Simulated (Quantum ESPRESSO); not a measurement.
# CuS2 (Villamaninite): spin-resolved density of states

Where do the states of the two spins of CuS2 (Villamaninite) lie?

Calculated with Quantum ESPRESSO 7.5; PBEsol; plane waves with GBRV 1.5 PBEsol potentials, no spin-orbit coupling.

## 1. The starting structure

The structure is cubic, space group Pa-3 (No. 205). Conventional cell: a = 5.789 Å, b = 5.789 Å, c = 5.789 Å, α = 90.00°, β = 90.00°, γ = 90.00°. Nearest to Cu lie 6 S at 2.45 Å. Nearest to S lie 1 S at 2.03 Å and 3 Cu at 2.45 Å. Farther neighbours and most contacts between anions are not listed.

As a file:

```cif
data_structure
_symmetry_space_group_name_H-M 'Pa-3'
_symmetry_Int_Tables_number 205
_cell_length_a 5.7891
_cell_length_b 5.7891
_cell_length_c 5.7891
_cell_angle_alpha 90.000
_cell_angle_beta 90.000
_cell_angle_gamma 90.000
_cell_volume 194.01
loop_
_atom_site_label
_atom_site_type_symbol
_atom_site_symmetry_multiplicity
_atom_site_Wyckoff_symbol
_atom_site_fract_x
_atom_site_fract_y
_atom_site_fract_z
_atom_site_occupancy
Cu1 Cu 4 a 0.00000 0.00000 0.00000 1
S1 S 8 c 0.39878 0.39878 0.39878 1
```

The cell comes from the Crystallography Open Database.

## 2. The magnetic state

This state came out lowest in a comparison of starts that is told elsewhere.

Input file pw.in:

```
&CONTROL
  calculation = 'scf'
  prefix = 'pwscf'
  outdir = './tmp'
  pseudo_dir = './pseudo'
  disk_io = 'low'
/
&SYSTEM
  ibrav = 0
  celldm(1) = 8
  nat = 12
  ntyp = 3
  ecutwfc = 40
  ecutrho = 280
  nbnd = 83
  occupations = 'smearing'
  smearing = 'fd'
  degauss = 0.00367493
  nspin = 2
  starting_magnetization(1) = 0.0526
  starting_magnetization(2) = -0.0526
  starting_magnetization(3) = 0
/
&ELECTRONS
  conv_thr = 2.4d-08
  electron_maxstep = 150
  mixing_beta = 0.3
/
ATOMIC_SPECIES
Cu1    63.5460 cu_pbesol_v1.2.uspp.F.UPF
Cu2    63.5460 cu_pbesol_v1.2.uspp.F.UPF
S      32.0600 s_pbesol_v1.4.uspp.F.UPF
CELL_PARAMETERS alat
   1.3674766885089    0.0000000000000    0.0000000000000
   0.0000000000000    1.3674766885089    0.0000000000000
   0.0000000000000    0.0000000000000    1.3674766885089
ATOMIC_POSITIONS crystal
Cu1     0.0000000000    0.0000000000    0.0000000000
Cu1     0.5000000000    0.0000000000    0.5000000000
Cu2     0.5000000000    0.5000000000    0.0000000000
Cu2     0.0000000000    0.5000000000    0.5000000000
S       0.3987800000    0.3987800000    0.3987800000
S       0.1012200000    0.6012200000    0.8987800000
S       0.8987800000    0.1012200000    0.6012200000
S       0.6012200000    0.8987800000    0.1012200000
S       0.6012200000    0.6012200000    0.6012200000
S       0.8987800000    0.3987800000    0.1012200000
S       0.1012200000    0.8987800000    0.3987800000
S       0.3987800000    0.1012200000    0.8987800000
K_POINTS automatic
4 4 4 0 0 0
```

The run is started by

```bash
$ OMP_NUM_THREADS=1 mpirun -n 4 pw.x -nk 4 -in pw.in > pw.out
```

What it wrote:

```text
Program PWSCF v.7.5 starts

     Message from routine setup:
     using ibrav=0 with symmetry is DISCOURAGED, use correct ibrav instead

     K-points division:     npool     =       4
     Subspace diagonalization in iterative solution of the eigenvalue problem:

     bravais-lattice index     =            0
     lattice parameter (alat)  =       8.0000  a.u.
     unit-cell volume          =    1309.2716 (a.u.)^3
     number of atoms/cell      =           12
     number of atomic types    =            3
     number of electrons       =       124.00
     number of Kohn-Sham states=           83
     kinetic-energy cutoff     =      40.0000  Ry
     charge density cutoff     =     280.0000  Ry
     scf convergence threshold =      2.4E-08
     mixing beta               =       0.3000
     number of iterations used =            8  plain     mixing
     Exchange-correlation= SLA  PW   PSX  PSC
                           (   1   4  10   8   0   0   0)

     celldm(1)=   8.000000  celldm(2)=   0.000000  celldm(3)=   0.000000
     celldm(4)=   0.000000  celldm(5)=   0.000000  celldm(6)=   0.000000

     crystal axes: (cart. coord. in units of alat)
               a(1) = (   1.367477   0.000000   0.000000 )
               a(2) = (   0.000000   1.367477   0.000000 )
               a(3) = (   0.000000   0.000000   1.367477 )

     reciprocal axes: (cart. coord. in units 2 pi/alat)
               b(1) = (  0.731274  0.000000  0.000000 )
               b(2) = (  0.000000  0.731274  0.000000 )
               b(3) = (  0.000000  0.000000  0.731274 )

     PseudoPot. # 1 for Cu read from file:
     cu_pbesol_v1.2.uspp.F.UPF
     Pseudo is Ultrasoft + core correction, Zval = 19.0

     PseudoPot. # 2 for Cu read from file:
     cu_pbesol_v1.2.uspp.F.UPF
     Pseudo is Ultrasoft + core correction, Zval = 19.0

     PseudoPot. # 3 for S  read from file:
     s_pbesol_v1.4.uspp.F.UPF
     Pseudo is Ultrasoft + core correction, Zval =  6.0

     atomic species   valence    mass     pseudopotential
     Cu1              19.00    63.54600     Cu( 1.00)
     Cu2              19.00    63.54600     Cu( 1.00)
     S                 6.00    32.06000     S ( 1.00)

     Starting magnetic structure
     atomic species   magnetization
     Cu1             0.053
     Cu2            -0.053
     S               0.000

      4 Sym. Ops., with inversion, found ( 2 have fractional translation)

   Cartesian axes

     site n.     atom                  positions (alat units)
         1        Cu1    tau(   1) = (   0.0000000   0.0000000   0.0000000  )
         2        Cu1    tau(   2) = (   0.6837383   0.0000000   0.6837383  )
         3        Cu2    tau(   3) = (   0.6837383   0.6837383   0.0000000  )
         4        Cu2    tau(   4) = (   0.0000000   0.6837383   0.6837383  )
         5        S      tau(   5) = (   0.5453224   0.5453224   0.5453224  )
         6        S      tau(   6) = (   0.1384160   0.8221543   1.2290607  )
         7        S      tau(   7) = (   1.2290607   0.1384160   0.8221543  )
         8        S      tau(   8) = (   0.8221543   1.2290607   0.1384160  )
         9        S      tau(   9) = (   0.8221543   0.8221543   0.8221543  )
        10        S      tau(  10) = (   1.2290607   0.5453224   0.1384160  )
        11        S      tau(  11) = (   0.1384160   1.2290607   0.5453224  )
        12        S      tau(  12) = (   0.5453224   0.1384160   1.2290607  )

     number of k points=    30  Fermi-Dirac smearing, width (Ry)=  0.0037
                       cart. coord. in units 2pi/alat
        k(    1) = (   0.0000000   0.0000000   0.0000000), wk =   0.0156250
        k(    2) = (   0.0000000   0.0000000   0.1828185), wk =   0.0312500
        k(    3) = (   0.0000000   0.0000000  -0.3656369), wk =   0.0156250
        k(    4) = (   0.0000000   0.1828185   0.1828185), wk =   0.0625000
        k(    5) = (   0.0000000   0.1828185  -0.3656369), wk =   0.0312500
        [... 25 further k-points ...]

     Dense  grid:   103383 G-vectors     FFT dimensions: (  60,  60,  60)

     Smooth grid:    44713 G-vectors     FFT dimensions: (  48,  45,  48)

     Generating pointlists ...
     new r_m :   0.2390 (alat units)  1.9120 (a.u.) for type    1
     new r_m :   0.2390 (alat units)  1.9120 (a.u.) for type    2
     new r_m :   0.1978 (alat units)  1.5823 (a.u.) for type    3

     Initial potential from superposition of free atoms

     starting charge     119.9997, renormalised to     124.0000
     Starting wfcs are   84 randomized atomic wfcs

     Self-consistent Calculation

     iteration #  1     ecut=    40.00 Ry     beta= 0.30
     Davidson diagonalization with overlap
     ethr =  1.00E-02,  avg # of iterations =  6.5

     total energy              =   -1805.44897271 Ry
     estimated scf accuracy    <       2.80775165 Ry

     total magnetization       =     0.00 Bohr mag/cell
     absolute magnetization    =     2.08 Bohr mag/cell

     iteration #  2     ecut=    40.00 Ry     beta= 0.30
     Davidson diagonalization with overlap
     ethr =  2.26E-03,  avg # of iterations =  2.9

     total energy              =   -1806.15585393 Ry
     estimated scf accuracy    <       1.44096073 Ry

     total magnetization       =     0.00 Bohr mag/cell
     absolute magnetization    =     0.51 Bohr mag/cell

     [... further iterations left out ...]

     iteration # 17     ecut=    40.00 Ry     beta= 0.30
     Davidson diagonalization with overlap
     ethr =  3.33E-09,  avg # of iterations =  3.0

     total energy              =   -1806.27833394 Ry
     estimated scf accuracy    <       0.00000107 Ry

     total magnetization       =    -0.00 Bohr mag/cell
     absolute magnetization    =     0.00 Bohr mag/cell

     iteration # 18     ecut=    40.00 Ry     beta= 0.30
     Davidson diagonalization with overlap
     ethr =  8.67E-10,  avg # of iterations =  2.8

     Magnetic moment per site  (integrated on atomic sphere of radius R)
     atom   1 (R=0.239)  charge= 17.5125  magn= -0.0000
     atom   2 (R=0.239)  charge= 17.5125  magn= -0.0000
     atom   3 (R=0.239)  charge= 17.5124  magn=  0.0000
     atom   4 (R=0.239)  charge= 17.5124  magn=  0.0000
     atom   5 (R=0.198)  charge=  2.9496  magn= -0.0000
     atom   6 (R=0.198)  charge=  2.9496  magn= -0.0000
     atom   7 (R=0.198)  charge=  2.9496  magn=  0.0000
     atom   8 (R=0.198)  charge=  2.9496  magn=  0.0000
     atom   9 (R=0.198)  charge=  2.9496  magn= -0.0000
     atom  10 (R=0.198)  charge=  2.9496  magn= -0.0000
     atom  11 (R=0.198)  charge=  2.9496  magn=  0.0000
     atom  12 (R=0.198)  charge=  2.9496  magn=  0.0000

     End of self-consistent calculation

     [... lines left out ...]
     the Fermi energy is     9.5062 ev

!    total energy              =   -1806.27833413 Ry
     estimated scf accuracy    <       0.00000002 Ry
     smearing contrib. (-TS)   =      -0.00323195 Ry
     internal energy E=F+TS    =   -1806.27510218 Ry

     The total energy is F=E-TS. E is the sum of the following terms:
     one-electron contribution =   -1486.93466870 Ry
     hartree contribution      =     799.36802940 Ry
     xc contribution           =    -220.39746840 Ry
     ewald contribution        =    -898.31099448 Ry

     total magnetization       =    -0.00 Bohr mag/cell
     absolute magnetization    =     0.00 Bohr mag/cell

     convergence has been achieved in  18 iterations

=------------------------------------------------------------------------------=
   JOB DONE.
=------------------------------------------------------------------------------=
```

Elapsed: 6.1 min, on 4 MPI ranks of Arm Neoverse V1, shared host; peak memory 1.2 GiB.

The spin moment in the atom's sphere vanishes on all atoms.

This step gave:

| Quantity | Value |
| --- | --- |
| smearing term TS | 0.04397 eV |
| magnetization | 0 μB |
| absolute magnetization | 0 μB |
| final state | non-magnetic |

[end of part 1 of 2]

[Logs and program files are shortened in this print: banners, set-up blocks, solver, clock and traceback lines can be left out without a mark of their own.]

[Logs are printed without paths, hosts, clocks, repeated set-up lines and the standing remarks that a program may print on its own settings, such as how far it seeks lower states.]

[Hosts, paths, dates, database ids (printed as entryN), source tags and the programs' standing remarks are cut or masked in the printed files.]

[Where a cell is said to come from a database of computed structures, the database is the Materials Project.]
